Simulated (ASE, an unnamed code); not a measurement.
# Zinc-blende MnS, size series (64 atoms): cost and accuracy of settings, part 2 of 3

One fixed geometry of zinc-blende MnS, size series (64 atoms) is solved on a ladder of settings. A setting counts as converged where the r.m.s. difference of forces stays under 1 % of the r.m.s. force.

unnamed code; Kohn-Sham DFT, PBE, PAW (set soft_2), plane waves.

The cell: 32 Mn and 32 S. Without a Hubbard term or exact exchange, open shells on Mn are likely too delocalised. Sampling is at Γ alone, for a cell whose shortest periodic width is 11 Å.

So far. Step 3 (Dispersion D3(BJ)+ATM): Forces differ from the reference by 1.3 meV/Å r.m.s., 0.37 % of their size; the pressure by -2.4 GPa.

### 4. Functional r2SCAN (500 eV)

The meta-GGA r2SCAN uses the kinetic energy density as well as the density and its gradient. Besides, the cutoff goes from 420 to 500 eV.

This step: Kohn-Sham DFT, r2SCAN, PAW (set soft_2), plane waves (unnamed code).

Input file input.yaml:

```yaml
crystal:
  lattice:
    - [11.2, 0.0, 0.0]
    - [0.0, 11.2, 0.0]
    - [0.0, 0.0, 11.2]
  atoms:
    [... the 64 atom lines of step 2 ...]
magnetization:
  spin_polarized: true
kpoints:
  mp_grid: { grid: [1, 1, 1] }
hamiltonian:
  xc: r2scan
scf:
  occupations: { method: fermi_dirac, width: 0.025 }
  lower_state_search: "off"
output:
  forces: true
  stress: true
  populations: true
  dos:
    method: { smearing: { sigma: 0.15 } }
    de: 0.1
    projected: { site_lists: { Mn: [Mn], S: [S] } }
  eigenvalues: true
```

The run is started by

```sh
dft run input.yaml --threads 4 --pin off --max-ram 8192MiB --backend cpu --events-out ev --progress --plain --runs-dir out
```

Numbers of over 12 decimals in the logs are rounded to 6 here.

What it wrote:

```text
[...]
Crystal: 64 atoms, lattice volume = 1404.928 Å³
Basis set: ecut = 500 eV, 35585 PW (Γ), exchange–correlation on 360×360×360 points (64 copies of the dense FFT grid, shifted against one another)
Bands: 490, of which v1, the nominal top of the filled ones, is band 336 counted from 1 (335 counted from 0)
Symmetry: 1 space group operations
[...]
k-points: 1
[...]
Starting moments: Σ|m| = 144 μB on 32 of 64 sites
[...]
SCF iter   1: F=-153910.056528 eV  HF=-153994.687872 eV  |F-HF|=8.46e1  |Δ(HF+E_count)|=         —  Δρ=6.43e-2 (↑6.43e-2 ↓3.01e-2)  dr2=1.07e2  dr2_τ=3.22e-1  dr2_m=5.80e0  M=154.000 μB ∫|m|=154.002 μB  β_m=0.30  ethr=3.10e-3  ⟨swp⟩=6.0  Hψ=3595  notcnv=0  defer=55
[...]
SCF iter   2: F=-153968.378984 eV  HF=-153977.593463 eV  |F-HF|=9.21e0  |Δ(HF+E_count)|=    1.71e1  Δρ=3.61e-2 (↑3.61e-2 ↓1.38e-2)  dr2=2.29e1  dr2_τ=3.40e-1  dr2_m=4.96e0  M=159.837 μB ∫|m|=159.839 μB  β_m=1.20  ethr=3.10e-3  ⟨swp⟩=2.5  Hψ=1905  notcnv=0  defer=147
[...]
spin=Collinear: Resta preconditioning applied to the charge; magnetization (m = ρ↑ − ρ↓) channel mixes plain (no charge-response kernel on spin).
[...]
SCF iter   3: F=-153974.833359 eV  HF=-153974.998749 eV  |F-HF|=1.65e-1  |Δ(HF+E_count)|=    2.59e0  Δρ=1.49e-2 (↑9.03e-3 ↓1.49e-2)  dr2=9.21e0  dr2_τ=8.13e-2  dr2_m=3.63e-1  M=160.000 μB ∫|m|=160.001 μB  β_m=1.20  ethr=3.10e-3  ⟨swp⟩=2.0  Hψ=1304  notcnv=0  defer=147  κ⁻¹=1.0e0(r=1)
SCF iter   4: F=-153976.526787 eV  HF=-153976.984211 eV  |F-HF|=4.57e-1  |Δ(HF+E_count)|=    1.99e0  Δρ=8.01e-3 (↑8.01e-3 ↓6.99e-3)  dr2=4.11e0  dr2_τ=2.01e-2  dr2_m=5.40e-2  M=160.000 μB ∫|m|=160.001 μB  β_m=1.20  ethr=1.37e-3  ⟨swp⟩=2.0  Hψ=1145  notcnv=0  defer=147  κ⁻¹=1.8e-1(r=2)
[...]
SCF iter  16: F=-153977.345575 eV  HF=-153977.345575 eV  |F-HF|=4.06e-8  |Δ(HF+E_count)|=   9.44e-8  Δρ=1.41e-6 (↑1.41e-6 ↓8.53e-7)  dr2=4.66e-8  dr2_τ=2.98e-10  dr2_m=2.05e-9  M=160.000 μB ∫|m|=160.000 μB  β_m=1.20  ethr=1.49e-11  ⟨swp⟩=12.0  Hψ=4802  notcnv=0  κ⁻¹=1.0e-5(r=8)
SCF iter  17: F=-153977.345575 eV  HF=-153977.345575 eV  |F-HF|=1.28e-8  |Δ(HF+E_count)|=   3.24e-8  Δρ=6.47e-7 (↑6.47e-7 ↓5.68e-7)  dr2=1.84e-8  dr2_τ=1.10e-10  dr2_m=5.84e-11  M=160.000 μB ∫|m|=160.000 μB  ethr=6.93e-12  ⟨swp⟩=2.0  Hψ=1660  notcnv=0
SCF 1 converged in 17 iterations: F = -153977.345575 eV  dr2 = 1.84e-8
[...]
this state was not tested for a lower state beside it, because the mixer in use, unlike msr1, does not test its closes by its own steps (another_mixer; see scf.mixing.algorithm and scf.lower_state_search)
SCF converged after 17 iterations
Magnetization: 159.9998 μB (415.9999 up, 256.0001 down)
Absolute magnetization: 160.0000 μB (∫|ρ↑−ρ↓|, with the PAW one-centre terms)
[...]
Per-site moments (μB) at R_I (Å): [(4.186541, 0.953483), (0.109236, 0.968652), (4.220911, 0.957088), (0.118921, 0.982425), (4.282872, 0.983958), [...]
Free energy (F): -153977.345575 eV
[...]
Internal energy: -153977.345529 eV  (E = F + TS)
E sigma→0 (E₀):  -153977.345552 eV
Entropy (-TS):   -0.000046 eV (-0.001 meV/atom)
Fermi energy:    7.669567 eV
[...]
Σ components = -153977.345575   (vs F -153977.345575, Δ=0.00e0)
--- Forces (eV/Å), atoms counted from 1 ---
  atom   1  Mn    -0.09817100     0.48137270     0.40400049
  atom   2  S     -0.54846382    -0.23493249     0.19490380
  atom   3  Mn     0.52652060     0.57053797    -0.32373861
  atom   4  S     -0.24111929    -0.34378504    -0.27802320
[...]
atom  64  S     -0.61280329    -0.03624561    -0.21909028
  max |Σ_I F_I| component: 3.59e-5 eV/Å
--- Stress (GPa, compression-positive) ---
        2.262542      -0.287809      -0.220527
       -0.287811       2.228769      -0.196424
       -0.220525      -0.196429       2.297488
  P = ⅓ Tr σ = 2.2629 GPa (22.629 kbar)
--- Band table (eV) ---
[...]
--- Löwdin populations: 64 sites ---
  site symbol       q [e]    m [muB]
     0     Mn     13.8816     4.6328
     1      S      6.9804     0.2477
     2     Mn     13.8657     4.6687
[...]
63      S      6.9858     0.2456
  spilling = 0.006962 (of n_electrons = 672.000000)
```

It took 2.2 min on 4 threads of Intel Xeon Platinum 8559C (Emerald Rapids), shared host; peak memory 6.5 GiB.

The program notes that the stability of the SCF solution was not settled.

Forces differ from the reference by 65 meV/Å r.m.s., 19 % of their size; the pressure by +1.9 GPa. It took 2.2 min and 17 cycles; the reference's time can't be set against it, since the two runs asked for unlike analyses.

### 5. Functional BLYP

BLYP pairs Becke exchange with LYP correlation, a common choice for molecules and liquids; it tends to underbind solids.

This step: Kohn-Sham DFT, BLYP, PAW (set soft_2), plane waves (unnamed code).

Edit input.yaml of step 4 so:

```diff
@@ -12,3 +12,3 @@
 hamiltonian:
-  xc: r2scan
+  xc: blyp
 scf:
@@ -21,3 +21,3 @@
   dos:
-    method: { smearing: { sigma: 0.15 } }
+    method: { smearing: { sigma: 0.08 } }
     de: 0.1
```

What it wrote:

```text
[...]
Crystal: 64 atoms, lattice volume = 1404.928 Å³
Basis set: ecut = 420 eV, 27609 PW (Γ), exchange–correlation on 150×150×150 points (8 copies of the dense FFT grid, shifted against one another)
Bands: 490, of which v1, the nominal top of the filled ones, is band 336 counted from 1 (335 counted from 0)
Symmetry: 1 space group operations
[...]
k-points: 1
[...]
Starting moments: Σ|m| = 144 μB on 32 of 64 sites
[...]
SCF iter   1: F=—  HF=-154084.242693 eV  |F-HF|=—  |Δ(HF+E_count)|=         —  Δρ=1.06e-1 (↑4.80e-2 ↓1.06e-1)  dr2=3.51e2  dr2_m=1.37e1  M=114.353 μB ∫|m|=116.376 μB  β_m=0.30  ethr=3.10e-3  ⟨swp⟩=6.0  Hψ=3485  notcnv=0  defer=55
[...]
SCF iter   4: F=—  HF=-154044.995681 eV  |F-HF|=—  |Δ(HF+E_count)|=    1.62e0  Δρ=9.57e-3 (↑7.64e-3 ↓9.57e-3)  dr2=6.05e0  dr2_m=1.00e-1  M=154.000 μB ∫|m|=154.002 μB  β_m=0.50  ethr=1.47e-3  ⟨swp⟩=4.0  Hψ=1422  notcnv=0  defer=144
[...]
SCF iter  19: F=—  HF=-154044.445578 eV  |F-HF|=—  |Δ(HF+E_count)|=   5.68e-9  Δρ=1.39e-6 (↑1.20e-6 ↓1.39e-6)  dr2=1.26e-7  dr2_m=3.60e-9  M=154.000 μB ∫|m|=154.002 μB  β_m=0.62  ethr=9.24e-11  ⟨swp⟩=2.0  Hψ=1241  notcnv=0  defer=144
SCF iter  20: F=-154044.445578 eV  HF=-154044.445578 eV  |F-HF|=4.43e-8  |Δ(HF+E_count)|=   7.01e-8  Δρ=9.31e-7 (↑9.31e-7 ↓9.18e-7)  dr2=6.94e-8  dr2_m=1.38e-9  M=154.000 μB ∫|m|=154.002 μB  ethr=1.49e-11  ⟨swp⟩=11.5  Hψ=4270  notcnv=0
SCF 1 converged in 20 iterations: F = -154044.445578 eV  dr2 = 6.94e-8
[...]
SCF converged after 20 iterations
Magnetization: 154.0000 μB (413.0000 up, 259.0000 down)
Absolute magnetization: 154.0005 μB (∫|ρ↑−ρ↓|, with the PAW one-centre terms)
[...]
Per-site moments (μB) at R_I (Å): [(3.964011, 0.953483), (0.135045, 0.968652), (4.009222, 0.957088), (0.142282, 0.982425), (4.083432, 0.983958), [...]
Free energy (F): -154044.445578 eV
[...]
Internal energy: -154044.311305 eV  (E = F + TS)
E sigma→0 (E₀):  -154044.378441 eV
Entropy (-TS):   -0.134273 eV (-2.098 meV/atom)
Fermi energy:    7.668600 eV
[...]
Σ components = -154044.445578   (vs F -154044.445578, Δ=0.00e0)
--- Forces (eV/Å), atoms counted from 1 ---
  atom   1  Mn    -0.14221100     0.42714085     0.38023467
  atom   2  S     -0.50095835    -0.20593117     0.14252045
  atom   3  Mn     0.43597430     0.49756787    -0.28896207
  atom   4  S     -0.18521528    -0.30106424    -0.27273853
[...]
atom  64  S     -0.56768926    -0.04644736    -0.18685982
  max |Σ_I F_I| component: 1.31e-5 eV/Å
--- Stress (GPa, compression-positive) ---
        3.601212      -0.262781      -0.198870
       -0.262781       3.574923      -0.177854
       -0.198870      -0.177854       3.626027
  P = ⅓ Tr σ = 3.6007 GPa (36.007 kbar)
--- Band table (eV) ---
[...]
--- Löwdin populations: 64 sites ---
  site symbol       q [e]    m [muB]
     0     Mn     13.9978     4.4002
     1      S      6.8503     0.2866
     2     Mn     13.9844     4.4503
[...]
63      S      6.8606     0.2943
  spilling = 0.007332 (of n_electrons = 672.000000)
```

Wall time 38 s (4 threads); peak memory 3.5 GiB; 2.5 min of CPU time.

Forces differ from the reference by 18 meV/Å r.m.s., 5.2 % of their size; the pressure by +3.2 GPa.

### 6. Cutoff 300 eV

A lower cutoff means fewer plane waves; the question is what that does to the forces. It goes from 420 to 300 eV.

This step: Kohn-Sham DFT, PBE, PAW (set soft_2), plane waves (unnamed code).

Edit input.yaml of step 5 so:

```diff
@@ -12,3 +12,3 @@
 hamiltonian:
-  xc: blyp
+  xc: pbe
 scf:
@@ -21,3 +21,3 @@
   dos:
-    method: { smearing: { sigma: 0.08 } }
+    method: { smearing: { sigma: 0.15 } }
     de: 0.1
@@ -25 +25,3 @@
   eigenvalues: true
+basis:
+  ecutwfc: "300 eV"
```

What it wrote:

```text
Warning: basis.ecutwfc = 300 eV is below the records' recommended 420 eV, and the density's cutoff is lower with it unless basis.ecutrho_ratio is high enough to keep the records' density cutoff: compare with a run at a higher cutoff
[...]
Crystal: 64 atoms, lattice volume = 1404.928 Å³
Basis set: ecut = 300 eV, 16663 PW (Γ), exchange–correlation on 128×128×128 points (8 copies of the dense FFT grid, shifted against one another)
Bands: 490, of which v1, the nominal top of the filled ones, is band 336 counted from 1 (335 counted from 0)
Symmetry: 1 space group operations
[...]
k-points: 1
[...]
Starting moments: Σ|m| = 144 μB on 32 of 64 sites
[...]
SCF iter   1: F=—  HF=-153683.174967 eV  |F-HF|=—  |Δ(HF+E_count)|=         —  Δρ=7.27e-2 (↑5.06e-2 ↓7.27e-2)  dr2=2.23e2  dr2_m=2.64e0  M=131.901 μB ∫|m|=132.230 μB  β_m=0.30  ethr=3.10e-3  ⟨swp⟩=5.5  Hψ=3230  notcnv=0  defer=82
[...]
SCF iter  21: F=-153653.497823 eV  HF=-153653.497823 eV  |F-HF|=2.47e-8  |Δ(HF+E_count)|=  7.86e-10  Δρ=6.19e-7 (↑5.60e-7 ↓6.19e-7)  dr2=4.13e-8  dr2_m=1.40e-9  M=154.000 μB ∫|m|=154.001 μB  ethr=1.49e-11  ⟨swp⟩=10.5  Hψ=3848  notcnv=0
SCF 1 converged in 21 iterations: F = -153653.497823 eV  dr2 = 4.13e-8
[...]
SCF converged after 21 iterations
Magnetization: 154.0000 μB (413.0000 up, 259.0000 down)
Absolute magnetization: 154.0003 μB (∫|ρ↑−ρ↓|, with the PAW one-centre terms)
[...]
Per-site moments (μB) at R_I (Å): [(3.982657, 0.953483), (0.099190, 0.968652), (4.029931, 0.957088), (0.105477, 0.982425), (4.105545, 0.983958), [...]
Free energy (F): -153653.497823 eV
[...]
Internal energy: -153653.366962 eV  (E = F + TS)
E sigma→0 (E₀):  -153653.432393 eV
Entropy (-TS):   -0.130862 eV (-2.045 meV/atom)
Fermi energy:    7.409054 eV
[...]
--- Forces (eV/Å), atoms counted from 1 ---
  atom   1  Mn    -0.14997835     0.42408905     0.37179173
  atom   2  S     -0.48792443    -0.20196971     0.13654699
  atom   3  Mn     0.41701992     0.48912980    -0.29186545
  atom   4  S     -0.18306054    -0.29434108    -0.26139621
  atom   5  Mn     0.09546346    -0.04180514     0.42036804
  atom   6  S     -0.06711417    -0.20935806    -0.33142093
  atom   7  Mn     0.04369973     0.03673586    -0.55484180
  atom   8  S      0.63360971    -0.46757272     0.21508564
  atom   9  Mn     0.30169223    -0.24929074    -0.46717920
  atom  10  S      0.44706424    -0.33366276    -0.31386598
  atom  11  Mn     0.19557849     0.21359232     0.81283101
  atom  12  S     -0.10903415    -0.02897848    -0.40881088
  atom  13  Mn    -0.03646813     0.22303961     0.25178272
  atom  14  S     -0.54733048    -0.01756871    -0.07579746
[...]
atom  63  Mn     0.10099591     0.00263324     0.18113716
  atom  64  S     -0.55097137    -0.05115333    -0.17065040
  max |Σ_I F_I| component: 7.20e-6 eV/Å
--- Stress (GPa, compression-positive) ---
        0.594442      -0.260503      -0.195219
       -0.260503       0.568050      -0.173851
       -0.195219      -0.173851       0.619371
  P = ⅓ Tr σ = 0.5940 GPa (5.940 kbar)
--- Band table (eV) ---
[...]
--- Löwdin populations: 64 sites ---
  site symbol       q [e]    m [muB]
     0     Mn     13.9859     4.4312
     1      S      6.8525     0.2491
     2     Mn     13.9705     4.4840
[...]
63      S      6.8623     0.2560
  spilling = 0.007865 (of n_electrons = 672.000000)
```

The job ended after 29 s (4 threads; peak memory 2.4 GiB; 1.8 min of CPU time).

The program notes that the cutoff lies under the one recommended for these potentials.

Forces differ from the reference by 6.9 meV/Å r.m.s., 2.0 % of their size, over a tolerance of 1 %; the energy by +68 meV/atom and the pressure by +0.22 GPa. The setting is coarser than the default on purpose.

### 7. Cutoff 350 eV

A lower cutoff means fewer plane waves; the question is what that does to the forces. It goes from 420 to 350 eV.

Edit input.yaml of step 6 so:

```diff
@@ -21,3 +21,3 @@
   dos:
-    method: { smearing: { sigma: 0.15 } }
+    method: { smearing: { sigma: 0.1 } }
     de: 0.1
@@ -26,2 +26,2 @@
 basis:
-  ecutwfc: "300 eV"
+  ecutwfc: "350 eV"
```

What it wrote:

```text
[...]
Crystal: 64 atoms, lattice volume = 1404.928 Å³
Basis set: ecut = 350 eV, 20815 PW (Γ), exchange–correlation on 144×144×144 points (8 copies of the dense FFT grid, shifted against one another)
Bands: 490, of which v1, the nominal top of the filled ones, is band 336 counted from 1 (335 counted from 0)
Symmetry: 1 space group operations
[...]
k-points: 1
[...]
Starting moments: Σ|m| = 144 μB on 32 of 64 sites
[...]
SCF iter   1: F=—  HF=-153687.966042 eV  |F-HF|=—  |Δ(HF+E_count)|=         —  Δρ=7.42e-2 (↑5.08e-2 ↓7.42e-2)  dr2=2.28e2  dr2_m=2.86e0  M=131.296 μB ∫|m|=131.651 μB  β_m=0.30  ethr=3.10e-3  ⟨swp⟩=5.5  Hψ=3327  notcnv=0  defer=80
[...]
SCF iter   4: F=—  HF=-153657.871402 eV  |F-HF|=—  |Δ(HF+E_count)|=   6.65e-1  Δρ=9.93e-3 (↑7.90e-3 ↓9.93e-3)  dr2=6.36e0  dr2_m=7.62e-2  M=154.000 μB ∫|m|=154.001 μB  β_m=0.52  ethr=1.13e-3  ⟨swp⟩=4.0  Hψ=2329  notcnv=0  defer=148
[...]
SCF iter  20: F=—  HF=-153657.545838 eV  |F-HF|=—  |Δ(HF+E_count)|=   1.75e-9  Δρ=7.98e-7 (↑7.98e-7 ↓6.81e-7)  dr2=1.22e-7  dr2_m=1.58e-9  M=154.000 μB ∫|m|=154.001 μB  β_m=0.66  ethr=8.75e-11  ⟨swp⟩=2.0  Hψ=1061  notcnv=0  defer=148
SCF iter  21: F=-153657.545838 eV  HF=-153657.545838 eV  |F-HF|=3.30e-8  |Δ(HF+E_count)|=   1.40e-9  Δρ=7.07e-7 (↑6.10e-7 ↓7.07e-7)  dr2=4.92e-8  dr2_m=1.59e-9  M=154.000 μB ∫|m|=154.001 μB  ethr=1.49e-11  ⟨swp⟩=11.5  Hψ=4294  notcnv=0
SCF 1 converged in 21 iterations: F = -153657.545838 eV  dr2 = 4.92e-8
[...]
SCF converged after 21 iterations
Magnetization: 154.0000 μB (413.0000 up, 259.0000 down)
Absolute magnetization: 154.0003 μB (∫|ρ↑−ρ↓|, with the PAW one-centre terms)
[...]
Per-site moments (μB) at R_I (Å): [(3.976684, 0.953483), (0.098761, 0.968652), (4.024399, 0.957088), (0.105054, 0.982425), (4.101150, 0.983958), (0.106056, [...]
Free energy (F): -153657.545838 eV
[...]
Internal energy: -153657.414835 eV  (E = F + TS)
E sigma→0 (E₀):  -153657.480337 eV
Entropy (-TS):   -0.131004 eV (-2.047 meV/atom)
Fermi energy:    7.417802 eV
[...]
Σ components = -153657.545838   (vs F -153657.545838, Δ=0.00e0)
--- Forces (eV/Å), atoms counted from 1 ---
  atom   1  Mn    -0.14986183     0.41796742     0.36370825
  atom   2  S     -0.47947499    -0.20024341     0.13519862
  atom   3  Mn     0.40764457     0.48055945    -0.28749940
  atom   4  S     -0.17813029    -0.28798644    -0.25845195
[...]
atom  64  S     -0.54531067    -0.04886308    -0.16824741
  max |Σ_I F_I| component: 6.69e-6 eV/Å
--- Stress (GPa, compression-positive) ---
        0.380865      -0.251824      -0.190175
       -0.251824       0.355157      -0.169241
       -0.190175      -0.169241       0.404982
  P = ⅓ Tr σ = 0.3803 GPa (3.803 kbar)
--- Band table (eV) ---
[...]
--- Löwdin populations: 64 sites ---
  site symbol       q [e]    m [muB]
     0     Mn     13.9833     4.4305
     1      S      6.8525     0.2475
     2     Mn     13.9681     4.4837
[...]
63      S      6.8622     0.2544
  spilling = 0.007979 (of n_electrons = 672.000000)
```

Run time: 33 s. Hardware: 4 threads; peak memory 2.9 GiB.

Forces differ from the reference by 0.70 meV/Å r.m.s., 0.20 % of their size, well within a tolerance of 1 %; the energy by +4.9 meV/atom.

### 8. What each setting buys

Each row is set against the plane-wave reference (Kohn-Sham DFT, PBE, PAW (set soft_2), plane waves; r.m.s. force component 0.350 eV/Å). Energies are set beside the reference only for runs with its functional, potentials and electron count. The program adds a Pulay correction for the finite basis to its stress, so pressure follows the cutoff otherwise than in a code without one. Times are for 4 threads of Intel Xeon Platinum 8559C (Emerald Rapids), shared host. The reference's time includes grids, which some other runs skip.

| run | Δ force, r.m.s. (meV/Å) | share of r.m.s. force (%) | Δ energy (meV/atom) | Δ pressure (GPa) | cycles | time | host memory (GiB) | moment (μB) |
| --- | --- | --- | --- | --- | --- | --- | --- | --- |
| reference | - | - | - | - | 21 | 41 s | 3.6 | 154.0 |
| dispersion D3(BJ)+ATM | 1.31 | 0.374 | - | -2.37 | 21 | 39 s | 3.6 | 154.0 |
| functional r2SCAN (500 eV) | 65.4 | 18.7 | - | 1.89 | 17 | 2.2 min | 6.5 | 160.0 |
| functional BLYP | 18.3 | 5.22 | - | 3.23 | 20 | 38 s | 3.5 | 154.0 |
| cutoff 300 eV | 6.93 | 1.98 | 68.2 | 0.224 | 21 | 29 s | 2.4 | 154.0 |
| cutoff 350 eV | 0.699 | 0.200 | 4.91 | 0.0106 | 21 | 33 s | 2.9 | 154.0 |

(Part 2 of 3 ends here.)

[Logs are printed without paths, hosts, clocks, repeated set-up lines and the standing remarks that a program may print on its own settings, such as how far it seeks lower states.]

[Hosts, paths, dates, database ids (printed as entryN), source tags and the programs' standing remarks are cut or masked in the printed files.]
